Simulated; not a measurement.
# V_N (site 1) (0) in a 120-atom cell of Be3N2 (P6_3/mmc), part 3 of 3

Wanted: the geometry of V_N (site 1) at charge 0 in Be3N2 (P6_3/mmc), and the states that it brings. We take a cell of 120 host atoms with 1 N taken out.

Plane-wave PAW DFT, PBEsol and r2SCAN; relaxation and single points of a defect supercell.

So far. Step 3 (Single point): Under PBEsol at the first k-point of a 2×2×2 shifted mesh, the highest filled state is spin up, spread over 18 of 119 atoms, and the lowest empty one, 0.57 eV above it, is spin down, spread over 24 of 119 atoms.

**5. A variation**

Level of this step: plane-wave PAW DFT, PBEsol; relaxation of a defect supercell at fixed charge, one choice changed.

The first relaxation is repeated from another random start, with a change in its input.

Contents of q0_M1.try0/input.yaml:

```yaml
crystal:
  lattice:
    - [4.25594168, 2.45716908, 0.0]
    - [-4.25594168, 2.45716908, 0.0]
    - [0.0, 0.0, 9.71005664]
  atoms:
    - { symbol: Be, position: [0.0, 0.66666667, 0.07824696] }
    - { symbol: Be, position: [0.33333333, 0.33333333, 0.07824696] }
    - { symbol: Be, position: [0.66666667, 0.0, 0.07824696] }
    - { symbol: Be, position: [0.0, 0.33333333, 0.57824696] }
    - { symbol: Be, position: [0.33333333, 0.0, 0.57824696] }
    - { symbol: Be, position: [0.66666667, 0.66666667, 0.57824696] }
    - { symbol: Be, position: [0.0, 0.33333333, 0.92175304] }
    - { symbol: Be, position: [0.33333333, 0.0, 0.92175304] }
    - { symbol: Be, position: [0.66666667, 0.66666667, 0.92175304] }
    - { symbol: Be, position: [0.0, 0.66666667, 0.42175304] }
    - { symbol: Be, position: [0.33333333, 0.33333333, 0.42175304] }
    - { symbol: Be, position: [0.66666667, 0.0, 0.42175304] }
    - { symbol: Be, position: [0.0, 0.0, 0.25] }
    - { symbol: Be, position: [0.33333333, 0.66666667, 0.25] }
    - { symbol: Be, position: [0.66666667, 0.33333333, 0.25] }
    - { symbol: Be, position: [0.0, 0.0, 0.75] }
    - { symbol: Be, position: [0.33333333, 0.66666667, 0.75] }
    - { symbol: Be, position: [0.66666667, 0.33333333, 0.75] }
    - { symbol: "N", position: [0.0, 0.0, 0.0] }
    - { symbol: "N", position: [0.33333333, 0.66666667, 0.0] }
    - { symbol: "N", position: [0.66666667, 0.33333333, 0.0] }
    - { symbol: "N", position: [0.0, 0.0, 0.5] }
    - { symbol: "N", position: [0.33333333, 0.66666667, 0.5] }
    - { symbol: "N", position: [0.66666667, 0.33333333, 0.5] }
    - { symbol: "N", position: [0.0, 0.66666667, 0.25] }
    - { symbol: "N", position: [0.33333333, 0.33333333, 0.25] }
    - { symbol: "N", position: [0.66666667, 0.0, 0.25] }
    - { symbol: "N", position: [0.0, 0.33333333, 0.75] }
    - { symbol: "N", position: [0.33333333, 0.0, 0.75] }
    - { symbol: "N", position: [0.66666667, 0.66666667, 0.75] }
  supercell: [2, 2, 1]
  defects: [{ vacancy: 111 }]
basis:
  ecutwfc: 420
  xc_grid: 2
hamiltonian:
  xc: pbesol
kpoints:
  mp_grid: { grid: [1, 1, 1], shift: [0.25, 0.25, 0.25] }
magnetization:
  spin_polarized: true
  initial_magnetization: 1
  spin_locking: { lock_magnetization: hard }
scf:
  occupations: { method: fixed }
  max_iter: 100
output:
  forces: true
  charged_corrections:
    epsilon: [4.54, 4.54, 5.47]
    static_epsilon: [11.71, 11.71, 32.82]
    defect_position: [0.5, 0.5, 0.5]
relax:
  f_tol: 0.02
  max_steps: 40
  random_displacement: { amplitude: 0.1, seed: 2816 }
```

Command:

```sh
dft run input.yaml --threads 4 --pin off --max-ram 7536MiB --backend cpu --events-out ev --progress --plain --runs-dir out
```

Numbers of over 12 decimals in the logs are rounded to 6 here.

Output:

```text
[...]
Crystal: 119 atoms, lattice volume = 812.349 Å³
Basis set: ecut = 420 eV, 15933 PW (Γ), exchange–correlation on 144×144×144 points (8 copies of the dense FFT grid, shifted against one another)
Bands: 309, of which v1, the nominal top of the filled ones, is band 190 counted from 1 (189 counted from 0)
Symmetry: 1 space group operations
k-points: 1
[...]
Starting moments: Σ|m| = 1 μB on 119 of 119 sites
[...]
SCF iter   1: F=—  HF=-24454.257933 eV  |F-HF|=—  |Δ(HF+E_count)|=         —  Δρ=6.04e-2 (↑5.99e-2 ↓6.04e-2)  dr2=1.37e2  dr2_m=4.06e-2  M=1.000 μB ∫|m|=1.000 μB  β_m=0.30  ethr=3.10e-3  ⟨swp⟩=6.0  Hψ=2278  notcnv=0  defer=234
[...]
SCF iter  10: F=-24412.112132 eV  HF=-24412.112132 eV  |F-HF|=1.75e-7  |Δ(HF+E_count)|=   3.63e-7  Δρ=3.06e-6 (↑3.06e-6 ↓3.00e-6)  dr2=2.57e-7  dr2_m=4.60e-9  M=1.000 μB ∫|m|=1.078 μB  ethr=3.15e-10  ⟨swp⟩=2.5  Hψ=1006  notcnv=0
SCF 1 converged in 10 iterations: F = -24412.112132 eV  dr2 = 2.57e-7
[...]
relax step   1: F+E_penalty+E_count = -24412.11213213 eV  Δ(F+E_penalty+E_count) = +0.000e0 eV  max|allowed force component| = 4.527e0 eV/Å  Δτ_max = 0.0000 Å  (10 SCF iters, dr2 threshold 1.00e-5 eV, accepted)
[...]
relax step   2: F+E_penalty+E_count = -24419.08567674 eV  Δ(F+E_penalty+E_count) = -6.974e0 eV  max|allowed force component| = 2.200e0 eV/Å  Δτ_max = 0.0983 Å  (6 SCF iters, dr2 threshold 1.00e-4 eV, accepted)
[...]
relax step   5: F+E_penalty+E_count = -24422.26951705 eV  Δ(F+E_penalty+E_count) = -1.335e-1 eV  max|allowed force component| = 5.467e-2 eV/Å  Δτ_max = 0.0883 Å  (9 SCF iters, accepted)
[...]
relax step  10: F+E_penalty+E_count = -24422.27575941 eV  Δ(F+E_penalty+E_count) = -8.475e-4 eV  max|allowed force component| = 3.633e-2 eV/Å  Δτ_max = 0.0172 Å  (7 SCF iters, accepted)
[...]
relax step  12: F+E_penalty+E_count = -24422.27647484 eV  Δ(F+E_penalty+E_count) = -1.608e-4 eV  max|allowed force component| = 1.162e-2 eV/Å  Δτ_max = 0.0024 Å  (5 SCF iters, accepted)
NSCF: frozen V_eff on 1 k-points
[...]
SCF converged after 5 iterations
Magnetization: 1.0000 μB (190.0000 up, 189.0000 down)
Absolute magnetization: 1.0617 μB (∫|ρ↑−ρ↓|, with the PAW one-centre terms)
[...]
Per-site moments (μB) at R_I (Å): [(6.26916732788545e-5, 0.687961), (6.603035693624871e-5, 0.688229), (6.252683626477758e-5, 0.688022), [... 116 left out ...]
Free energy (F): -24422.276475 eV
[...]
Internal energy: -24422.276475 eV  (E = F + TS)
E sigma→0 (E₀):  -24422.276475 eV
Fermi energy:    10.844689 (↑ 10.844689, ↓ 8.098806) eV
[...]
--- Forces (eV/Å), atoms counted from 1 ---
  atom   1  Be     0.00132252    -0.00035261    -0.00106115
  atom   2  Be     0.00095074     0.00033785    -0.00251893
  [... 3 atoms left out ...]
  atom   6  Be    -0.00158955     0.00338265     0.00248744
  [... 35 atoms left out ...]
  atom  42  Be     0.00011323     0.00086485     0.00495305
  [... 11 atoms left out ...]
  atom  54  N      0.00933098    -0.00101514     0.00406179
  [... 15 atoms left out ...]
  atom  70  Be     0.00039588     0.00116758    -0.00106696
  [... 12 atoms left out ...]
  atom  83  N     -0.00810660     0.00059843     0.00317365
  [... 10 atoms left out ...]
  atom  94  Be    -0.00211773    -0.00160526     0.00126781
  atom  95  Be    -0.00009418    -0.00101356    -0.00454591
  [... 5 atoms left out ...]
  atom 101  Be     0.00171631    -0.00229223    -0.00178975
  [... 1 atom left out ...]
  atom 103  Be     0.00465068     0.01161745     0.00186000
  [... 2 atoms left out ...]
  atom 106  Be    -0.00340937    -0.01157043    -0.00154151
[...]
max |Σ_I F_I| component: 5.18e-5 eV/Å
--- Band table (eV) ---
[...]
--- Relaxed structure (12 steps of the walk, 9 accepted, 0 SCFs on fresh bases) ---
  F+E_penalty+E_count = -24422.27647484 eV   max|allowed force component| = 1.162e-2 eV/Å
  atoms:
    - { symbol: Be, position: [-0.001083, 0.333603, 0.076897] }
    - { symbol: Be, position: [0.167070, 0.166828, 0.075974] }
[...]
- { symbol: Be, position: [0.319618, 0.319329, 0.573603] }
[...]
- { symbol: Be, position: [0.323083, 0.487993, 0.420923] }
[...]
- { symbol: N, position: [0.335976, 0.663883, 0.498842] }
[...]
- { symbol: Be, position: [0.488372, 0.322888, 0.420955] }
[...]
- { symbol: N, position: [0.664030, 0.335740, 0.499260] }
    [... 10 atoms left out ...]
    - { symbol: Be, position: [0.511430, 0.676968, 0.577888] }
    - { symbol: Be, position: [0.677143, 0.511348, 0.577933] }
    [... 5 atoms left out ...]
    - { symbol: Be, position: [0.680239, 0.680091, 0.425308] }
    [... 1 atom left out ...]
    - { symbol: Be, position: [0.497824, 0.497632, 0.260067] }
    [... 2 atoms left out ...]
    - { symbol: Be, position: [0.502183, 0.501989, 0.738428] }
    [... 13 atoms left out ...]
```

It took 5.3 min on 4 threads of Arm Neoverse V1, shared host; peak memory 2.7 GiB; 21 min of CPU time.

The change under test: another random start. Keys that steer the run, such as step limits, occupations and the start, can differ too, as the input shows.

The steps of the relaxation:

```csv
step,energy less that of the first step (eV),largest force component (eV/Å)
1,0.0000,4.5274
2,-6.9735,2.2000
3,-10.0239,0.5732
4,-9.9919,0.6818
5,-10.1574,0.0547
6,-10.1604,0.0403
7,-10.1335,0.2900
8,-10.1628,0.0284
9,-10.1394,0.3158
10,-10.1636,0.0363
11,-10.1642,0.0211
12,-10.1643,0.0116
```

Relaxation steps 4, 7, 9 were tried and not accepted.

The atoms that moved most (Å, from the sites as typed, ahead of the random displacement, the mean shift of all atoms taken out):

```csv
atom,dx,dy,dz,length
Be6,0.001,-0.135,-0.040,0.141
Be101,0.000,0.134,0.040,0.139
Be42,0.013,-0.108,-0.003,0.109
Be106,0.000,0.021,-0.107,0.109
Be95,-0.009,0.108,0.002,0.109
Be70,-0.012,-0.107,-0.002,0.108
Be94,0.008,0.108,0.002,0.108
Be103,0.000,-0.021,0.103,0.105
```

With the change (another random start) the relaxation ends 0.000 eV below the first, level with it.

From the caveats of place-levels on the PBEsol run of this state at a 2×2×2 shifted mesh, each cut to its opening words:

- charge 0 (1 μB): its displacements don't fall off away from the defect: farther atoms stand 0.014 Å off the host's places

The relaxation ends 85 meV an atom lower than the displaced start, with a largest force component of 0.012 eV/Å.

**6. What came out**

| Property | Result |
| --- | --- |
| charge | 0 |
| total moment | 1.00 μB, locked in the input |
| energy gained in the first finished relaxation of this state as set up | 2.90 eV, from the randomly displaced start |
| largest displacement from the ideal sites (PBEsol) | 0.14 Å |
| atoms nearest to the centre (PBEsol) | Be 1.85, Be 1.85, Be 1.85, Be 1.85, Be 1.91, Be 1.92 Å |
| highest filled state at the first k-point | spin up, spread over 18 of 119 atoms |
| lowest empty state at the first k-point | 0.57 eV above it, spin down, spread over 24 of 119 atoms |
| largest contact hyperfine coupling | -15.5 MHz (9Be, Be6) |

At charge 0 the cell relaxes by 2.90 eV from its start (a figure that depends in part on that start) in its first finished relaxation; after the last one (PBEsol) atoms stand up to 0.14 Å from the ideal sites; at the first k-point the highest filled state is spread over 18 of 119 atoms and the lowest empty one lies 0.57 eV above it. place-levels (PBEsol) holds charge 0 at 1 μB, and puts (+1/0) at 3.34 eV above the valence top, with a gap of 3.25 eV. The energy fell by 2.902 eV from the randomly displaced start; against the sites as typed, Be101 ends farthest off, by 0.14 Å, once the mean shift is taken out. With the change (another random start) the relaxation ends 0.000 eV below the first, level with it. Limits: PBEsol makes the gap too small and tends to spread out bound carriers.

[Logs are printed without paths, hosts, clocks, repeated set-up lines and the standing remarks that a program may print on its own settings, such as how far it seeks lower states.]

[Hosts, paths, dates, database ids (printed as entryN), source tags and the programs' standing remarks are cut or masked in the printed files.]

[A defect's name tells the site on which it was built; relaxed atoms can leave that site.]

[For some hosts the program warned that the k-mesh of the response run may be too coarse for force constants and the static dielectric constant; such warnings are not shown here.]
